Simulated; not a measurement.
Entries from a set of simulations; values are calculated unless marked as measured.

### Tl2S5 (P2_12_12_1): relaxation for a chemical potential

The structure is orthorhombic, space group P2_12_12_1 (No. 19). Conventional cell: a = 6.675 Å, b = 6.807 Å, c = 16.789 Å, α = 90.00°, β = 90.00°, γ = 90.00°. Nearest to Tl lie 3 S at 3.08 to 3.28 Å. Tl has 3 S at 3.03 to 3.23 Å nearest. S has 1 S at 2.06 Å and 3 Tl at 3.07 to 3.16 Å nearest. S has 2 S at 2.06 Å nearest. Nearest to S lie 1 S at 2.05 Å and 3 Tl at 3.03 to 3.28 Å. S has 2 S at 2.05 to 2.09 Å nearest. Farther neighbours and most contacts between anions are not listed.

| Property | Result |
| --- | --- |
| method | plane-wave PAW DFT, r2SCAN; relaxation of a reference phase for chemical potentials; PAW set soft_1 |
| program | unnamed code |
| settings | cutoff 500 eV, 4×4×2 k-mesh, smearing width 0.01 eV, PAW set soft 1 |
| cost | 1 run, 6.4 min in all on 4 threads of Arm Neoverse V2, shared host (the runs of this entry) |
| formation energy from Tl (hcp) and S (Pnnm) | -0.208 eV/atom |
| volume per atom, start and end | 27.18 and 27.24 Å³ |
| cell vectors at the end, lengths | 6.675, 6.807, 16.789 Å |

The cell grew by 0.2 % in volume. From the first step to the last the energy fell by 0.009 eV, across changes of basis, and the largest move was 0.031 Å (S17 and 7 other atoms alike).

[Hosts, paths, dates, database ids (printed as entryN), source tags and the programs' standing remarks are cut or masked in the printed files.]
